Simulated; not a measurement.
# V_Cd in CdS (F-43m), charge +1, part 2 of 2

How does the lattice of CdS (F-43m) respond to V_Cd at charge +1, and which states lie at the filling edge? The model is a cell of 54 host atoms with 1 Cd taken out.

Plane-wave PAW DFT, r2SCAN; relaxation and single points of a defect supercell at fixed charge in a uniform background.

So far: The structure; Relaxing the atoms, r2SCAN.

**3. Single point**

Level of this step: plane-wave PAW DFT, r2SCAN; single point of a charged defect supercell on the structure relaxed with r2SCAN; PAW set soft_1.

Defect states can disperse in a cell of this size, so the energy is taken again at a 2×2×2 shifted mesh, on the relaxed structure. This run also reports how far each state near the gap is spread, and the spin density at the nuclei.

The sampling is now a 2×2×2 shifted mesh.

File qp1_M3.point/input.yaml:

```yaml
crystal:
  checkpoint: "../qp1_M3.relax.run"
  host: checkpoint
total_charge: 1
basis:
  ecutwfc: 500
  xc_grid: 2
hamiltonian:
  xc: r2scan
  pseudopotentials: { kind: paw, paw: { folder: soft_1 } }
kpoints:
  mp_grid: { grid: [2, 2, 2], shift: [0.5, 0.5, 0.5] }
magnetization:
  spin_polarized: true
  initial_magnetization: 3
  spin_locking: { lock_magnetization: hard }
scf:
  occupations: { method: fermi_dirac, width: 0.01 }
  max_iter: 100
output:
  forces: true
  eigenvalues: true
  charged_corrections:
    epsilon: 6.49
    static_epsilon: 10.34
    defect_position: [0.666667, 0.333333, 0.666667]
  eigenstates: { localisation: true }
  populations: true
  efg: {}
checkpoint:
  read: "../qp1_M3.relax.run"
  write: "../qp1_M3.point.run"
  compress: false
  write_wavefunctions: false
  write_every: 100000
```

Started as:

```bash
dft run input.yaml --threads 6 --pin off --max-ram 37683MiB --backend cuda --events-out ev --progress --plain --runs-dir out
```

Numbers of over 12 decimals in the logs are rounded to 6 here.

Log:

```text
[...]
crystal.checkpoint: the structure is that of <dir>, a `relax` run, at its step 8: its result, under r2scan at a charge of 1 e; 53 atoms read, 0 with a starting moment; crystal.structure_sha256 for this input is
Cd: output.efg is read without spin–orbit coupling, which moves field gradients at and beside such atoms by some per cent and up to a factor of two; PAW files take it under magnetization.noncollinear and magnetization.spin_orbit
[...]
concurrent solve slots: 4 of 6 are kept, ahead of what memory takes: no pass of the eigensolver takes more rounds on 4
[...]
GPU FFT provider: cuFFT
GPU libraries: cuBLAS 13.8.2, cuFFT 12.4.0, cuSOLVER 12.3.4
Crystal: 53 atoms, lattice volume = 1371.338 Å³
Basis set: ecut = 500 eV, 34717 PW (Γ), exchange–correlation on 192×192×192 points (8 copies of the dense FFT grid, shifted against one another)
Bands: 411, of which v1, the nominal top of the filled ones, is band 341 counted from 1 (340 counted from 0)
Symmetry: 1 space group operations
[...]
k-points: 4 of 8 (time reversal used)
[...]
Stability of the state it starts from, as read at its close in the collinear treatment: not read, because the mixer in use, unlike msr1, does not test its closes by its own steps (another_mixer); its run was given moments
Starting moments: Σ|m| = 3 μB on 53 of 53 sites; this step starts from the density that it was given
[...]
GPU buffer pool allocated for 884736 grid points (all kernels)
[...]
SCF iter  17: F=-239476.040346 eV  HF=-239476.040346 eV  |F-HF|=8.99e-9  |Δ(HF+E_count)|=   3.29e-9  Δρ=4.93e-7 (↑3.75e-7 ↓4.93e-7)  dr2=1.11e-8  dr2_τ=1.14e-10  dr2_m=5.13e-10  M=3.000 μB ∫|m|=3.381 μB  ethr=7.64e-12  ⟨swp⟩=3.1  Hψ=7910  notcnv=0
SCF 1 converged in 17 iterations: F = -239476.040346 eV  dr2 = 1.11e-8
[...]
this state was not tested for a lower state beside it, because the mixer in use, unlike msr1, does not test its closes by its own steps (another_mixer; see scf.mixing.algorithm and scf.lower_state_search)
SCF converged after 17 iterations
Magnetization: 3.0000 μB (342.0000 up, 339.0000 down)
Absolute magnetization: 3.3848 μB (∫|ρ↑−ρ↓|, with the PAW one-centre terms)
[...]
Per-site moments (μB) at R_I (Å): [(0.00357207, 1.047146), (0.073753, 1.047327), (0.00365992, 1.046047), [... 50 left out ...]
Free energy (F): -239476.040346 eV
[...]
Internal energy: -239476.033921 eV  (E = F + TS)
E sigma→0 (E₀):  -239476.037133 eV
Entropy (-TS):   -0.006425 eV (-0.121 meV/atom)
Fermi energy:    5.821201 (↑ 6.959001, ↓ 5.775075) eV
[...]
--- Forces (eV/Å), atoms counted from 1 ---
  atom   1  Cd     0.00400937     0.00847246    -0.00276968
  atom   2  S     -0.02019924    -0.04248288    -0.00715153
  [... 2 atoms left out ...]
  atom   5  Cd     0.03031784     0.03402377     0.06629591
  [... 5 atoms left out ...]
  atom  11  Cd    -0.02319170     0.02207938     0.01393303
  [... 10 atoms left out ...]
  atom  22  S      0.01529322     0.00876368    -0.00015762
  [... 1 atom left out ...]
  atom  24  S     -0.02385418    -0.02299524     0.01405115
  atom  25  Cd     0.03051408     0.05643061     0.02530410
  [... 2 atoms left out ...]
  atom  28  S     -0.02251747     0.00112135    -0.02942286
  [... 8 atoms left out ...]
  atom  37  Cd     0.06594316     0.03005237     0.02226394
  [... 2 atoms left out ...]
  atom  40  S      0.00404521    -0.03043227    -0.02465522
  [... 2 atoms left out ...]
  atom  43  Cd     0.01643867     0.02204408    -0.02896260
  [... 8 atoms left out ...]
  atom  52  Cd     0.00843946    -0.02429059     0.01283116
  [... 1 atom left out ...]
  max |Σ_I F_I| component: 2.58e-3 eV/Å
--- PAW observables at the nuclei: V_zz in 10²¹ V/m², potentials from the cell's mean, atoms counted from 1 ---
  [... 8 lines on atoms farther from the defect left out ...]
  atom   5  Cd V_zz =    +2.134413   η = 0.9766   by run symmetry: allowed
            electrostatic potential = -7703.765089 V   contact ρ = 1092708.673143 e/Å³   contact ρ_s (e/Å³): all electrons -0.984603, valence -0.932704
  [... 10 lines on atoms farther from the defect left out ...]
  atom  11  Cd V_zz =    -3.185140   η = 0.6536   by run symmetry: allowed
[...]
atom  22  S  V_zz =   +11.726990   η = 0.0015   by run symmetry: allowed
[...]
atom  24  S  V_zz =    +3.082053   η = 0.2760   by run symmetry: allowed
[...]
atom  25  Cd V_zz =    -2.154412   η = 0.9118   by run symmetry: allowed
[...]
atom  28  S  V_zz =    +3.259952   η = 0.2560   by run symmetry: allowed
[...]
atom  37  Cd V_zz =    +2.158595   η = 0.9504   by run symmetry: allowed
[...]
atom  40  S  V_zz =    +3.152484   η = 0.2639   by run symmetry: allowed
[...]
atom  43  Cd V_zz =    -3.291864   η = 0.7115   by run symmetry: allowed
[...]
atom  52  Cd V_zz =    -3.086402   η = 0.6555   by run symmetry: allowed
[...]
--- Charged-cell corrections in eV (Makov–Payne, q = +1.000 e, ε = 6.490 of the electrons, 10.340 with the ions) ---
[...]
E_corr1          = +0.288404  (monopole, q²α_M/2εL)
  F Makov-Payne    = n/a  (the rows are of the electrons' constant alone; dft place-levels tells what screens the charge)
[...]
--- Band table (eV; the first three rows and the last of 8) ---
[...]
[... further k-points left out ...]
--- Löwdin populations: 53 sites ---
  site symbol       q [e]    m [muB]
     0     Cd     18.6984     0.0005
     1      S      7.0564     0.1005
  [... 2 atoms left out ...]
     4     Cd     18.6946    -0.0006
  [... 5 atoms left out ...]
    10     Cd     18.6962    -0.0002
  [... 10 atoms left out ...]
    21      S      6.7715     0.6520
  [... 1 atom left out ...]
    23      S      6.8946     0.3745
    24     Cd     18.6947    -0.0006
  [... 2 atoms left out ...]
    27      S      6.8925     0.3813
  [... 8 atoms left out ...]
    36     Cd     18.6946    -0.0006
  [... 2 atoms left out ...]
    39      S      6.8938     0.3777
  [... 2 atoms left out ...]
    42     Cd     18.6961    -0.0002
  [... 8 atoms left out ...]
    51     Cd     18.6958    -0.0002
  [... 1 atom left out ...]
  spilling = 0.006953 (of n_electrons = 681.000000)
```

The job ended after 34 s (1 × NVIDIA H100 80GB HBM3 with 6 threads of AMD EPYC 7R13 (Zen 3), shared host; peak memory 3.8 GiB).

Under r2SCAN at a 2×2×2 shifted mesh the largest force component on this structure is 0.12 eV/Å, so it isn't at rest in these settings.

From eigenstates.tsv, first k-point; energies on the run's zero. The participation number counts the atoms that a state is spread over, of 53; bands count from 0.

| spin | band | energy (eV) | occupation | participation | largest share on | share |
| --- | --- | --- | --- | --- | --- | --- |
| down | 331 | 5.404 | 1.00 | 33.3 | S18 | 0.06 |
| down | 332 | 5.404 | 1.00 | 33.4 | S8 | 0.06 |
| down | 333 | 5.483 | 1.00 | 27.9 | S28 | 0.07 |
| down | 334 | 5.486 | 1.00 | 36.5 | S47 | 0.05 |
| down | 335 | 5.574 | 1.00 | 30.8 | S53 | 0.06 |
| down | 336 | 5.574 | 1.00 | 30.7 | S44 | 0.07 |
| down | 337 | 5.804 | 0.05 | 26.2 | S24 | 0.11 |
| down | 338 | 5.805 | 0.05 | 26.2 | S28 | 0.11 |
| down | 339 | 6.050 | 0.00 | 2.6 | S22 | 0.61 |
| down | 340 | 6.135 | 0.00 | 8.2 | S24 | 0.25 |
| down | 341 | 6.138 | 0.00 | 8.0 | S28 | 0.30 |
| up | 336 | 5.390 | 1.00 | 26.2 | S24 | 0.10 |
| up | 337 | 5.457 | 1.00 | 41.6 | S47 | 0.04 |
| up | 338 | 5.550 | 1.00 | 35.5 | S28 | 0.06 |
| up | 339 | 5.551 | 1.00 | 35.4 | S24 | 0.06 |
| up | 340 | 5.867 | 1.00 | 37.1 | S53 | 0.04 |
| up | 341 | 5.867 | 1.00 | 37.1 | S24 | 0.04 |
| up | 342 | 8.044 | 0.00 | 51.4 | Cd19 | 0.03 |
| up | 343 | 9.219 | 0.00 | 49.8 | Cd41 | 0.03 |
| up | 344 | 9.515 | 0.00 | 45.4 | Cd13 | 0.05 |
| up | 345 | 9.613 | 0.00 | 41.6 | Cd33 | 0.05 |
| up | 346 | 9.613 | 0.00 | 41.8 | Cd3 | 0.05 |

Löwdin populations of the atoms near the centre, and their excess over far atoms of the same element, which can also hold differences between inequivalent host sites (the log counts sites from 0):

```csv
atom,distance from the centre (Å),electrons,excess
S24,2.53,6.895,-0.174
S40,2.54,6.894,-0.175
S28,2.55,6.893,-0.176
S22,2.78,6.771,-0.297
Cd43,4.10,18.696,-0.001
Cd11,4.11,18.696,-0.001
Cd52,4.11,18.696,-0.002
Cd37,4.12,18.695,-0.003
```

The largest moments in the atoms' spheres: S22 0.45, S28 0.26, S40 0.26, S24 0.26, S34 0.09, S4 0.08 μB.

Contact couplings A = (2/3) μ0 ge μB gN μN ρs / (2S h), for each element's most abundant magnetic isotope:

```csv
atom,isotope,distance from the centre (Å),contact spin density (e/Å³),A (MHz)
Cd45,111Cd,4.21,-1.13,53.0
Cd29,111Cd,4.21,-1.13,52.9
Cd41,111Cd,4.20,-1.12,52.9
Cd35,111Cd,4.13,-0.989,46.5
Cd50,111Cd,4.13,-0.988,46.5
Cd5,111Cd,4.12,-0.985,46.3
Cd9,111Cd,4.13,-0.983,46.2
Cd25,111Cd,4.12,-0.98,46.1
Cd37,111Cd,4.12,-0.979,46.0
Cd52,111Cd,4.11,-0.932,43.8
```

From the caveats of place-levels on the r2SCAN run of this state at a 2×2×2 shifted mesh, each cut to its opening words:

- charge +1 (3 μB): it parts from the run at its places by a charge that spreads by about 1.8 Å along one vector (1.8 Å or more is wide), by its potential at epsilon 6.49, taken [...]
- charge +1 (3 μB): the host's ions (past the first shell or, of a walk that freed a part, those that it held) aren't shown at rest: they stand up to 0.092 Å off their sites, 0.59 [...]
- charge +1 (3 μB): its moments are held at its close (magnetization.spin_locking), by a field of 0.046 eV a Bohr magneton, and its energy and levels are of the state that this [...]
- charge +1 (3 μB): flagged: stability check not made

**4. Outcome**

```json
{
 "charge": "+1",
 "total moment": "3.00 μB, locked in the input",
 "energy gained in the first finished relaxation of this state as set up": "0.49 eV, from the randomly displaced start",
 "largest displacement from the ideal sites": "0.23 Å",
 "atoms nearest to the centre": "S 2.53, S 2.54, S 2.55, S 2.78, Cd 4.10, Cd 4.11, Cd 4.11, Cd 4.12, Cd 4.12, Cd 4.12, Cd 4.13, Cd 4.13, Cd 4.13 Å",
 "states at the filling edge": "filled in part",
 "largest moment in an atom's sphere": "0.45 μB on S22"
}
```

What this shows: At charge +1 the cell relaxes by 0.49 eV from its start (a figure that depends in part on that start) in its first finished relaxation; after the last one (r2SCAN) atoms stand up to 0.23 Å from the ideal sites. place-levels (r2SCAN) holds charge +1 at 1 μB (lowest) and 3 μB (0.04 eV over the lowest), and puts (+1/0) at 0.00 eV (with band filling) above the valence top, with a gap of 1.54 eV. The energy fell by 0.488 eV from the randomly displaced start; against the sites as typed, S22 ends farthest off, by 0.23 Å, once the mean shift is taken out. Under r2SCAN at a 2×2×2 shifted mesh, some levels at the filling edge are filled in part, under a smearing of 0.01 eV. Limits: r2SCAN makes the gap too small and tends to spread out bound carriers; spin–orbit coupling, which can matter with heavy atoms, is left out; force components of up to 0.12 eV/Å remain in a run at the final settings.

[Logs are printed without paths, hosts, clocks, repeated set-up lines and the standing remarks that a program may print on its own settings, such as how far it seeks lower states.]

[Hosts, paths, dates, database ids (printed as entryN), source tags and the programs' standing remarks are cut or masked in the printed files.]

[A defect's name tells the site on which it was built; relaxed atoms can leave that site.]

[For some hosts the program warned that the k-mesh of the response run may be too coarse for force constants and the static dielectric constant; such warnings are not shown here.]
